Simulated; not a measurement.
**Charge state 0 of Na_i (void) in SrO (Fm-3m)**

Wanted: the geometry of Na_i (void) at charge 0 in SrO (Fm-3m), and the states that it brings. We take a cell of 54 host atoms with 1 Na put in.

Program: an electronic-structure code. Level of theory: plane-wave PAW DFT, r2SCAN; relaxation and single points of a defect supercell. Results are calculated unless marked as measured.

### Step 1. Starting point

The cell holds 55 atoms: 27 Sr, 27 O and 1 Na. Its edges and angles: a = 10.947 Å, b = 10.947 Å, c = 10.947 Å, α = 60.0°, β = 60.0°, γ = 60.0°. It derives from SrO (space group Fm-3m). Nearest the centre at fractional (0.250, 0.250, 0.917): Na55 at 0.00 Å, O26 at 2.23 Å, Sr1 at 2.23 Å, Sr11 at 2.23 Å, O20 at 2.23 Å, Sr23 at 2.23 Å, O8 at 2.23 Å, O30 at 2.23 Å.

The host's dielectric constants go in as inputs: 3.86 for the electrons alone, 21.43 with the ions, computed on the host (DFPT, PBEsol, on the r2SCAN cell), and a cell off the functional's own equilibrium shifts the ionic part.

The cell's shortest repeat is 10.9 Å.

Spin is on, and the cell's moment is fixed at 1 μB.

### Step 2. Relaxation, r2SCAN

Each atom starts 0.05 Å or so off its site in a random direction: a symmetric start keeps its symmetry, and would miss off-centre moves and Jahn–Teller distortions. Forces are taken at one point at (¼, ¼, ¼). The electron count is odd, so at least one spin is unpaired; this run locks the moment at 1 μB.

Contents of q0_M1.relax/input.yaml:

```yaml
crystal:
  lattice:
    - [0.0, 7.74040792, 7.74040792]
    - [7.74040792, 0.0, 7.74040792]
    - [7.74040792, 7.74040792, 0.0]
  atoms:
    - { symbol: Sr, position: [0.16666667, 0.16666667, 0.16666667] }
    - { symbol: O, position: [0.0, 0.0, 0.0] }
    - { symbol: Sr, position: [0.16666667, 0.16666667, 0.5] }
    - { symbol: O, position: [0.0, 0.0, 0.33333333] }
    - { symbol: Sr, position: [0.16666667, 0.16666667, 0.83333333] }
    - { symbol: O, position: [0.0, 0.0, 0.66666667] }
    - { symbol: Sr, position: [0.16666667, 0.5, 0.16666667] }
    - { symbol: O, position: [0.0, 0.33333333, 0.0] }
    - { symbol: Sr, position: [0.16666667, 0.5, 0.5] }
    - { symbol: O, position: [0.0, 0.33333333, 0.33333333] }
    - { symbol: Sr, position: [0.16666667, 0.5, 0.83333333] }
    - { symbol: O, position: [0.0, 0.33333333, 0.66666667] }
    - { symbol: Sr, position: [0.16666667, 0.83333333, 0.16666667] }
    - { symbol: O, position: [0.0, 0.66666667, 0.0] }
    - { symbol: Sr, position: [0.16666667, 0.83333333, 0.5] }
    - { symbol: O, position: [0.0, 0.66666667, 0.33333333] }
    - { symbol: Sr, position: [0.16666667, 0.83333333, 0.83333333] }
    - { symbol: O, position: [0.0, 0.66666667, 0.66666667] }
    - { symbol: Sr, position: [0.5, 0.16666667, 0.16666667] }
    - { symbol: O, position: [0.33333333, 0.0, 0.0] }
    - { symbol: Sr, position: [0.5, 0.16666667, 0.5] }
    - { symbol: O, position: [0.33333333, 0.0, 0.33333333] }
    - { symbol: Sr, position: [0.5, 0.16666667, 0.83333333] }
    - { symbol: O, position: [0.33333333, 0.0, 0.66666667] }
    - { symbol: Sr, position: [0.5, 0.5, 0.16666667] }
    - { symbol: O, position: [0.33333333, 0.33333333, 0.0] }
    - { symbol: Sr, position: [0.5, 0.5, 0.5] }
    - { symbol: O, position: [0.33333333, 0.33333333, 0.33333333] }
    - { symbol: Sr, position: [0.5, 0.5, 0.83333333] }
    - { symbol: O, position: [0.33333333, 0.33333333, 0.66666667] }
    - { symbol: Sr, position: [0.5, 0.83333333, 0.16666667] }
    - { symbol: O, position: [0.33333333, 0.66666667, 0.0] }
    - { symbol: Sr, position: [0.5, 0.83333333, 0.5] }
    - { symbol: O, position: [0.33333333, 0.66666667, 0.33333333] }
    - { symbol: Sr, position: [0.5, 0.83333333, 0.83333333] }
    - { symbol: O, position: [0.33333333, 0.66666667, 0.66666667] }
    - { symbol: Sr, position: [0.83333333, 0.16666667, 0.16666667] }
    - { symbol: O, position: [0.66666667, 0.0, 0.0] }
    - { symbol: Sr, position: [0.83333333, 0.16666667, 0.5] }
    - { symbol: O, position: [0.66666667, 0.0, 0.33333333] }
    - { symbol: Sr, position: [0.83333333, 0.16666667, 0.83333333] }
    - { symbol: O, position: [0.66666667, 0.0, 0.66666667] }
    - { symbol: Sr, position: [0.83333333, 0.5, 0.16666667] }
    - { symbol: O, position: [0.66666667, 0.33333333, 0.0] }
    - { symbol: Sr, position: [0.83333333, 0.5, 0.5] }
    - { symbol: O, position: [0.66666667, 0.33333333, 0.33333333] }
    - { symbol: Sr, position: [0.83333333, 0.5, 0.83333333] }
    - { symbol: O, position: [0.66666667, 0.33333333, 0.66666667] }
    - { symbol: Sr, position: [0.83333333, 0.83333333, 0.16666667] }
    - { symbol: O, position: [0.66666667, 0.66666667, 0.0] }
    - { symbol: Sr, position: [0.83333333, 0.83333333, 0.5] }
    - { symbol: O, position: [0.66666667, 0.66666667, 0.33333333] }
    - { symbol: Sr, position: [0.83333333, 0.83333333, 0.83333333] }
    - { symbol: O, position: [0.66666667, 0.66666667, 0.66666667] }
    - { symbol: Na, position: [0.25, 0.25, 0.916667] }
  host:
    repeats: [3, 3, 3]
    atoms:
      - { symbol: Sr, position: [0.5, 0.5, 0.5] }
      - { symbol: O, position: [0.0, 0.0, 0.0] }
basis:
  ecutwfc: 500
  xc_grid: 2
hamiltonian:
  xc: r2scan
  pseudopotentials: { kind: paw, paw: { folder: soft_1 } }
kpoints:
  mp_grid: { grid: [1, 1, 1], shift: [0.25, 0.25, 0.25] }
magnetization:
  spin_polarized: true
  initial_magnetization: 1
  spin_locking: { lock_magnetization: hard }
scf:
  occupations: { method: fixed }
  max_iter: 60
output:
  forces: true
  charged_corrections:
    epsilon: 3.86
    static_epsilon: 21.43
    defect_position: [0.25, 0.25, 0.916667]
relax:
  f_tol: 0.02
  max_steps: 80
  random_displacement: { amplitude: 0.05, seed: 304 }
checkpoint:
  write: "../q0_M1.relax.run"
  compress: false
  write_wavefunctions: true
  write_every: 100000
```

Run with:

```bash
> dft run input.yaml --threads 4 --pin off --max-ram 7536MiB --backend cpu --events-out ev --progress --plain --runs-dir out
```

Numbers of over 12 decimals in the logs are rounded to 6 here.

The log of the run:

```text
[... repeated set-up lines and file paths are left out, and long positions are rounded to six places ...]
Warning: This run holds its total moment fixed (magnetization.spin_locking.lock_magnetization: hard) and mixes its density by anderson or broyden (scf.mixing.algorithm, typed or taken by auto). [...]
Engine: dft, aarch64-unknown-linux-gnu
Pseudopotentials: kind: paw
Pseudopotential: Sr, paw, valence charge 10, recommended cutoff 500 eV (meta_gga), soft_1/Sr.paw
Pseudopotential: O, paw, valence charge 6, recommended cutoff 500 eV (meta_gga), soft_1/O.paw
Pseudopotential: Na, paw, valence charge 9, recommended cutoff 500 eV (meta_gga), soft_1/Na.paw
Functional definition: r2SCAN
  parameter k0 = 0.174
  parameter k1 = 0.065
  parameter a1 = 4.9479
  exchange = r2scan_x(k0 = k0, k1 = k1, a1 = a1)
  correlation = r2scan_c
Crystal: 55 atoms, lattice volume = 927.516 Å³
Basis set: ecut = 500 eV, 23505 PW (Γ), exchange–correlation on 160×160×160 points (8 copies of the dense FFT grid, shifted against one another)
Bands: 276, of which v1, the nominal top of the filled ones, is band 221 counted from 1 (220 counted from 0)
Symmetry: 1 space group operations
k-points: 1
Non-local potential: Sr, projectors of the file, l = 0: 3, l = 1: 2, l = 2: 2
Non-local potential: O, projectors of the file, l = 0: 2, l = 1: 2, l = 2: 1
Non-local potential: Na, projectors of the file, l = 0: 3, l = 1: 2, l = 2: 1
PAW form: soft (Blöchl's): semilocal exchange-correlation on the pseudo side does not see the compensation charge
PAW frozen core: Sr, regenerated for the run's functional (the file was generated under x = pbe(κ = 0.804, μ = 0.219515), c = pbe(β = 0.066725))
PAW frozen core: O, regenerated for the run's functional (the file was generated under x = pbe(κ = 0.804, μ = 0.219515), c = pbe(β = 0.066725))
PAW frozen core: Na, regenerated for the run's functional (the file was generated under x = pbe(κ = 0.804, μ = 0.219515), c = pbe(β = 0.066725))
PAW one-centre angular grid: Sr, 302 points (default); XC on 160 Gauss nodes
PAW one-centre angular grid: O, 302 points (default); XC on 160 Gauss nodes
PAW one-centre angular grid: Na, 302 points (default); XC on 317 of its mesh's 2451 points in the sphere
Initial density: superposition of atomic densities (chi_scale 0.1, normalization cell, long waves kept (reshape's long-wave potential 0.17 eV rms))
Starting moments: Σ|m| = 1 μB on 55 of 55 sites
Initial wavefunctions: pseudopotential atomic-orbital guess
Functional: x = r2scan, c = r2scan; τ floored in thin density (d = 2e-4 eV/Å³)
SCF iter   1: F=—  HF=-112913.779733 eV  |F-HF|=—  |Δ(HF+E_count)|=         —  Δρ=3.93e-2 (↑3.93e-2 ↓3.88e-2)  dr2=4.79e1  dr2_τ=5.05e-1  dr2_m=1.35e-2  M=1.000 μB ∫|m|=1.018 μB  β_m=1.20  ethr=3.10e-3  ⟨swp⟩=15.0  Hψ=3644  notcnv=0  defer=104
preconditioner: auto → Resta (q_TF=auto, 2.410 Å⁻¹)  ε∞=3.2  [insulator: Δε(μ)=0.054 eV  Ē_g=16.021 eV  n_scr=228 (ndim 8)  ℏωp=23.7 eV  f_vac=0.000  ε∞_Penn≈3.2]
spin=Collinear: Resta preconditioning applied to the charge; magnetization (m = ρ↑ − ρ↓) channel mixes plain (no charge-response kernel on spin).
SCF iter   2: F=—  HF=-112910.278422 eV  |F-HF|=—  |Δ(HF+E_count)|=    3.50e0  Δρ=1.61e-2 (↑1.61e-2 ↓1.56e-2)  dr2=1.03e1  dr2_τ=1.93e-1  dr2_m=2.06e-3  M=1.000 μB ∫|m|=1.150 μB  β_m=1.20  ethr=3.10e-3  ⟨swp⟩=5.5  Hψ=1317  notcnv=0  defer=106  κ⁻¹=1.0e0(r=1)
SCF iter   3: F=—  HF=-112910.595789 eV  |F-HF|=—  |Δ(HF+E_count)|=   3.17e-1  Δρ=1.03e-2 (↑1.01e-2 ↓1.03e-2)  dr2=4.75e0  dr2_τ=3.71e-2  dr2_m=4.49e-4  M=1.000 μB ∫|m|=1.193 μB  β_m=1.20  ethr=2.33e-3  ⟨swp⟩=3.0  Hψ=605  notcnv=0  defer=106  κ⁻¹=3.4e-2(r=2)
SCF iter   4: F=—  HF=-112911.842394 eV  |F-HF|=—  |Δ(HF+E_count)|=    1.25e0  Δρ=3.65e-3 (↑3.65e-3 ↓3.54e-3)  dr2=5.47e-1  dr2_τ=4.76e-3  dr2_m=1.28e-3  M=1.000 μB ∫|m|=1.222 μB  β_m=1.20  ethr=1.08e-3  ⟨swp⟩=5.0  Hψ=831  notcnv=0  defer=107  κ⁻¹=7.7e-3(r=3)
SCF iter   5: F=—  HF=-112911.931062 eV  |F-HF|=—  |Δ(HF+E_count)|=   8.87e-2  Δρ=2.07e-3 (↑2.02e-3 ↓2.07e-3)  dr2=1.33e-1  dr2_τ=1.70e-3  dr2_m=1.58e-4  M=1.000 μB ∫|m|=1.191 μB  β_m=1.20  ethr=1.24e-4  ⟨swp⟩=5.5  Hψ=983  notcnv=0  defer=107  κ⁻¹=9.8e-4(r=4)
SCF iter   6: F=—  HF=-112911.958570 eV  |F-HF|=—  |Δ(HF+E_count)|=   2.75e-2  Δρ=6.88e-4 (↑6.77e-4 ↓6.88e-4)  dr2=1.02e-2  dr2_τ=2.08e-4  dr2_m=4.10e-4  M=1.000 μB ∫|m|=1.164 μB  β_m=1.20  ethr=3.02e-5  ⟨swp⟩=6.0  Hψ=914  notcnv=0  defer=107  κ⁻¹=2.2e-4(r=5)
SCF iter   7: F=—  HF=-112911.963270 eV  |F-HF|=—  |Δ(HF+E_count)|=   4.70e-3  Δρ=3.37e-4 (↑3.37e-4 ↓3.24e-4)  dr2=3.02e-3  dr2_τ=5.39e-5  dr2_m=2.51e-5  M=1.000 μB ∫|m|=1.160 μB  β_m=1.20  ethr=2.32e-6  ⟨swp⟩=4.0  Hψ=920  notcnv=0  defer=107  κ⁻¹=5.4e-5(r=6)
SCF iter   8: F=—  HF=-112911.966103 eV  |F-HF|=—  |Δ(HF+E_count)|=   2.83e-3  Δρ=1.75e-4 (↑1.69e-4 ↓1.75e-4)  dr2=8.05e-4  dr2_τ=1.83e-5  dr2_m=6.49e-6  M=1.000 μB ∫|m|=1.158 μB  β_m=1.20  ethr=6.84e-7  ⟨swp⟩=2.5  Hψ=998  notcnv=0  defer=107  κ⁻¹=1.4e-5(r=7)
SCF iter   9: F=—  HF=-112911.966477 eV  |F-HF|=—  |Δ(HF+E_count)|=   3.74e-4  Δρ=7.88e-5 (↑7.17e-5 ↓7.88e-5)  dr2=1.72e-4  dr2_τ=2.75e-6  dr2_m=2.11e-6  M=1.000 μB ∫|m|=1.155 μB  β_m=1.20  ethr=1.82e-7  ⟨swp⟩=3.5  Hψ=783  notcnv=0  defer=107  κ⁻¹=3.4e-6(r=8)
SCF iter  10: F=—  HF=-112911.966555 eV  |F-HF|=—  |Δ(HF+E_count)|=   7.84e-5  Δρ=3.98e-5 (↑3.70e-5 ↓3.98e-5)  dr2=3.94e-5  dr2_τ=8.67e-7  dr2_m=3.48e-7  M=1.000 μB ∫|m|=1.154 μB  β_m=1.20  ethr=3.89e-8  ⟨swp⟩=3.0  Hψ=831  notcnv=0  defer=107  κ⁻¹=5.9e-6(r=8)
SCF iter  11: F=—  HF=-112911.966571 eV  |F-HF|=—  |Δ(HF+E_count)|=   1.57e-5  Δρ=2.02e-5 (↑1.83e-5 ↓2.02e-5)  dr2=7.84e-6  dr2_τ=2.09e-7  dr2_m=1.60e-7  M=1.000 μB ∫|m|=1.153 μB  β_m=1.20  ethr=2.27e-9  ⟨swp⟩=7.0  Hψ=1825  notcnv=0  κ⁻¹=1.9e-6(r=8)
SCF iter  12: F=-112911.966577 eV  HF=-112911.966577 eV  |F-HF|=6.88e-7  |Δ(HF+E_count)|=   5.59e-6  Δρ=9.18e-6 (↑9.18e-6 ↓8.62e-6)  dr2=1.47e-6  dr2_τ=4.46e-8  dr2_m=3.86e-8  M=1.000 μB ∫|m|=1.153 μB  ethr=1.78e-9  ⟨swp⟩=6.5  Hψ=1613  notcnv=0
SCF 1 converged in 12 iterations: F = -112911.966577 eV  dr2 = 1.47e-6
  greatest PAW one-centre occupation: 1.002 electrons in one spin orbital (limit 2), on the Na atom at site 54 (counted from 0), in its partial waves of l = 0
relax step   1: F+E_penalty+E_count = -112911.96657722 eV  Δ(F+E_penalty+E_count) = +0.000e0 eV  max|allowed force component| = 3.447e0 eV/Å  Δτ_max = 0.0000 Å  (12 SCF iters, dr2 threshold 1.00e-5 eV, accepted)
[... the SCF cycles and remarks between the steps are left out from here to the last step ...]
relax step   2: F+E_penalty+E_count = -112914.55952393 eV  Δ(F+E_penalty+E_count) = -2.593e0 eV  max|allowed force component| = 1.039e0 eV/Å  Δτ_max = 0.1950 Å  (8 SCF iters, dr2 threshold 1.00e-4 eV, accepted)
relax step   3: F+E_penalty+E_count = -112914.97687562 eV  Δ(F+E_penalty+E_count) = -4.174e-1 eV  max|allowed force component| = 2.372e-1 eV/Å  Δτ_max = 0.0958 Å  (7 SCF iters, dr2 threshold 6.75e-5 eV, accepted)
relax step   4: F+E_penalty+E_count = -112914.98946704 eV  Δ(F+E_penalty+E_count) = -1.259e-2 eV  max|allowed force component| = 1.939e-1 eV/Å  Δτ_max = 0.0638 Å  (8 SCF iters, dr2 threshold 3.52e-6 eV, accepted)
relax step   5: F+E_penalty+E_count = -112914.99941382 eV  Δ(F+E_penalty+E_count) = -9.947e-3 eV  max|allowed force component| = 6.295e-2 eV/Å  Δτ_max = 0.0337 Å  (9 SCF iters, dr2 threshold 2.35e-6 eV, accepted)
relax step   6: F+E_penalty+E_count = -112914.99833319 eV  Δ(F+E_penalty+E_count) = +1.081e-3 eV  max|allowed force component| = 5.867e-2 eV/Å  Δτ_max = 0.0156 Å  (9 SCF iters, dr2 threshold 4.18e-7 eV, rejected (line search))
relax step   7: F+E_penalty+E_count = -112915.00190456 eV  Δ(F+E_penalty+E_count) = -2.491e-3 eV  max|allowed force component| = 9.548e-3 eV/Å  Δτ_max = 0.0076 Å  (9 SCF iters, accepted)
relax step   8: F+E_penalty+E_count = -112915.00198373 eV  Δ(F+E_penalty+E_count) = -7.918e-5 eV  max|allowed force component| = 4.873e-3 eV/Å  Δτ_max = 0.0013 Å  (6 SCF iters, accepted)
SCF iter   1: F=—  HF=-112915.000236 eV  |F-HF|=—  |Δ(HF+E_count)|=         —  Δρ=3.09e-5 (↑3.09e-5 ↓2.75e-5)  dr2=2.53e-5  dr2_τ=5.85e-5  dr2_m=4.86e-7  M=1.000 μB ∫|m|=1.160 μB  β_m=1.20  ethr=6.99e-8  ⟨swp⟩=5.0  Hψ=1275  notcnv=0  defer=107
SCF iter   2: F=—  HF=-112915.002018 eV  |F-HF|=—  |Δ(HF+E_count)|=   1.78e-3  Δρ=2.19e-5 (↑2.19e-5 ↓1.83e-5)  dr2=1.58e-5  dr2_τ=1.72e-7  dr2_m=1.17e-7  M=1.000 μB ∫|m|=1.160 μB  β_m=1.20  ethr=5.75e-9  ⟨swp⟩=2.0  Hψ=1031  notcnv=0  defer=103  κ⁻¹=1.0e0(r=1)
SCF iter   3: F=—  HF=-112915.002018 eV  |F-HF|=—  |Δ(HF+E_count)|=   9.44e-7  Δρ=1.49e-5 (↑1.49e-5 ↓1.37e-5)  dr2=9.68e-6  dr2_τ=6.44e-8  dr2_m=1.01e-8  M=1.000 μB ∫|m|=1.160 μB  β_m=1.20  ethr=3.57e-9  ⟨swp⟩=2.0  Hψ=619  notcnv=0  defer=104  κ⁻¹=2.1e-2(r=2)
SCF iter   4: F=—  HF=-112915.002016 eV  |F-HF|=—  |Δ(HF+E_count)|=   1.13e-6  Δρ=6.89e-6 (↑4.18e-6 ↓6.89e-6)  dr2=1.44e-6  dr2_τ=1.32e-8  dr2_m=3.85e-8  M=1.000 μB ∫|m|=1.160 μB  β_m=1.20  ethr=2.19e-9  ⟨swp⟩=2.5  Hψ=898  notcnv=0  defer=104  κ⁻¹=4.8e-3(r=3)
SCF iter   5: F=—  HF=-112915.002017 eV  |F-HF|=—  |Δ(HF+E_count)|=   5.48e-7  Δρ=2.14e-6 (↑1.89e-6 ↓2.14e-6)  dr2=1.54e-7  dr2_τ=1.82e-9  dr2_m=2.35e-9  M=1.000 μB ∫|m|=1.160 μB  β_m=1.20  ethr=3.27e-10  ⟨swp⟩=2.0  Hψ=822  notcnv=0  defer=104  κ⁻¹=8.0e-4(r=4)
SCF iter   6: F=-112915.002017 eV  HF=-112915.002017 eV  |F-HF|=1.03e-8  |Δ(HF+E_count)|=   8.96e-9  Δρ=1.18e-6 (↑1.18e-6 ↓1.12e-6)  dr2=5.23e-8  dr2_τ=4.87e-10  dr2_m=3.81e-10  M=1.000 μB ∫|m|=1.160 μB  ethr=2.27e-11  ⟨swp⟩=4.5  Hψ=1754  notcnv=0
SCF 9 converged in 6 iterations: F = -112915.002017 eV  dr2 = 5.23e-8
relax step   9: F+E_penalty+E_count = -112915.00201697 eV  Δ(F+E_penalty+E_count) = -3.324e-5 eV  max|allowed force component| = 3.769e-3 eV/Å  Δτ_max = 0.0013 Å  (6 SCF iters, accepted)
NSCF: frozen V_eff on 1 k-points
the band table was solved once a step of the walk had ended and its energy, with any forces and stress, was formed, with the checks that follow a solve (2881 applications of the Hamiltonian). They found nothing against the state; [...]
iter 1 solved again at ethr=1.19e-11 eV; its pass at ethr=3.10e-3 eV (dr2=5.24e-8 eV) is discarded
SCF iter   1: F=—  HF=-112915.002017 eV  |F-HF|=—  |Δ(HF+E_count)|=         —  Δρ=1.18e-6 (↑1.18e-6 ↓1.12e-6)  dr2=5.24e-8  dr2_τ=4.87e-10  dr2_m=3.83e-10  M=1.000 μB ∫|m|=1.160 μB  β_m=1.20  ethr=1.19e-11  ⟨swp⟩=1.0  Hψ=1536  notcnv=0
SCF iter   2: F=-112915.002017 eV  HF=-112915.002017 eV  |F-HF|=5.38e-10  |Δ(HF+E_count)|=   1.46e-9  Δρ=8.73e-7 (↑8.73e-7 ↓8.44e-7)  dr2=3.05e-8  dr2_τ=2.45e-10  dr2_m=1.01e-10  M=1.000 μB ∫|m|=1.160 μB  ethr=1.19e-11  ⟨swp⟩=2.5  Hψ=1002  notcnv=0
SCF 10 converged in 2 iterations: F = -112915.002017 eV  dr2 = 3.05e-8
NSCF: frozen V_eff on 1 k-points
the band table was solved once a step of the walk had ended and its energy, with any forces and stress, was formed, with the checks that follow a solve (1955 applications of the Hamiltonian). They found nothing against the state; [...]
SCF converged after 2 iterations
Stability not checked: this state was not tested for a lower state beside it, because the mixer in use, unlike msr1, does not test its closes by its own steps (another_mixer; see scf.mixing.algorithm and scf.lower_state_search)
Magnetization: 1.0000 μB (221.0000 up, 220.0000 down)
Absolute magnetization: 1.1528 μB (∫|ρ↑−ρ↓|, with the PAW one-centre terms)
Spin contamination: 0.0004 ħ² per cell (⟨S²⟩ above its minimum at these occupations)
Per-site moments (μB) at R_I (Å): [(0.00869477, 1.007050), (-0.00149337, 1.008201), (0.00968286, 1.056462), [... 52 left out ...]
Free energy (F): -112915.002017 eV
Harris-Foulkes:  -112915.002017 eV  (|F-HF|=5.38e-10)
Internal energy: -112915.002017 eV  (E = F + TS)
E sigma→0 (E₀):  -112915.002017 eV
Fermi energy:    11.832132 (↑ 11.832132, ↓ 7.547423) eV
--- Per-component energies (eV) ---
  E_band       = -2042.903819
  E_kinetic    = 11081.248349
  E_local      = -25365.593553  (includes V_loc(G=0)·N_el)
  E_nonlocal   = 7953.233399
  E_hartree    = 6926.019329
  E_xc         = -6467.988568
  E_vxc        = -7505.312789  (∫ρ·V_xc dr)
  E_paw        = -77958.378188  (= ΣΔE_a)
  E_vpaw       = -2489.440301  (= ΣTr[D̂ρ^β])
  E_aug_tail   = 0.007447  (compensation charges beyond the density's cutoff)
  E_vtau       = 430.914872  (kinetic-family band-sum trace: ∫τ·v_τ [+ j·A + Jᵃ·Aᵃ] dr)
  E_ewald      = -29078.718577
  E_core_change = -4.831655  (= ΣΔE_core)
  E_smearing   = -0.000000  (= −TS)
  E_closure    = -0.000000  (closes the sum)
  Σ components = -112915.002017   (vs F -112915.002017, Δ=0.00e0)
--- Forces (eV/Å), atoms counted from 1 ---
  atom   1  Sr     0.00338132    -0.00019681     0.00217024
  atom   2  O     -0.00000935     0.00190878     0.00050613
  [... 2 atoms left out ...]
  atom   5  Sr    -0.00248796    -0.00374136    -0.00072583
  [... 2 atoms left out ...]
  atom   8  O      0.00026337    -0.00092367    -0.00010378
  [... 1 atom left out ...]
  atom  10  O      0.00028033    -0.00041069     0.00095415
  atom  11  Sr    -0.00262246     0.00285956    -0.00017567
  [... 8 atoms left out ...]
  atom  20  O     -0.00121758     0.00152591    -0.00165555
  [... 2 atoms left out ...]
  atom  23  Sr     0.00105204     0.00183070     0.00100292
  [... 2 atoms left out ...]
  atom  26  O     -0.00131170    -0.00051743    -0.00064599
  [... 3 atoms left out ...]
  atom  30  O     -0.00055007    -0.00011064     0.00013297
  [... 24 atoms left out ...]
  atom  55  Na    -0.00191814    -0.00016886    -0.00345274
  max |Σ_I F_I| component: 1.65e-2 eV/Å
--- Band table (eV) ---
  k-point 0 ↑: bands = ["-45.4895", "-25.9120", "-25.8864", "-25.8780", [... 268 left out ...] "15.6865", "15.7290", "15.9696", "15.9942"]
  k-point 0 ↓: bands = ["-45.4886", "-25.8967", "-25.8747", "-25.8667", [... 268 left out ...] "15.7148", "15.7568", "16.0126", "16.0254"]
--- Relaxed structure (9 steps of the walk, 8 accepted, 0 SCFs on fresh bases) ---
  F+E_penalty+E_count = -112915.00201697 eV   max|allowed force component| = 3.769e-3 eV/Å
  atoms:
    - { symbol: Sr, position: [0.155071, 0.157124, 0.197660] }
    - { symbol: O, position: [-0.001106, -0.000837, -0.000635] }
    [... 2 atoms left out ...]
    - { symbol: Sr, position: [0.155678, 0.157086, 0.823782] }
    [... 2 atoms left out ...]
    - { symbol: O, position: [0.005394, 0.331335, -0.001911] }
    [... 1 atom left out ...]
    - { symbol: O, position: [-0.001383, 0.332468, 0.336668] }
    - { symbol: Sr, position: [0.154733, 0.531154, 0.824023] }
    [... 8 atoms left out ...]
    - { symbol: O, position: [0.331209, 0.004479, -0.000782] }
    [... 2 atoms left out ...]
    - { symbol: Sr, position: [0.532646, 0.155614, 0.822025] }
    [... 2 atoms left out ...]
    - { symbol: O, position: [0.332147, 0.332171, -0.001224] }
    [... 3 atoms left out ...]
    - { symbol: O, position: [0.331250, 0.332707, 0.670954] }
    [... 24 atoms left out ...]
    - { symbol: Na, position: [0.251689, 0.249855, 0.916304] }
```

Run time: 5.9 min. Hardware: 4 threads of Arm Neoverse V2, shared host; peak memory 3.9 GiB.

(Continued in part 2 of 2.)

[Logs are printed without paths, hosts, clocks, repeated set-up lines and the standing remarks that a program may print on its own settings, such as how far it seeks lower states.]

[Hosts, paths, dates, database ids (printed as entryN), source tags and the programs' standing remarks are cut or masked in the printed files.]

[A defect's name tells the site on which it was built; relaxed atoms can leave that site.]

[For some hosts the program warned that the k-mesh of the response run may be too coarse for force constants and the static dielectric constant; such warnings are not shown here.]
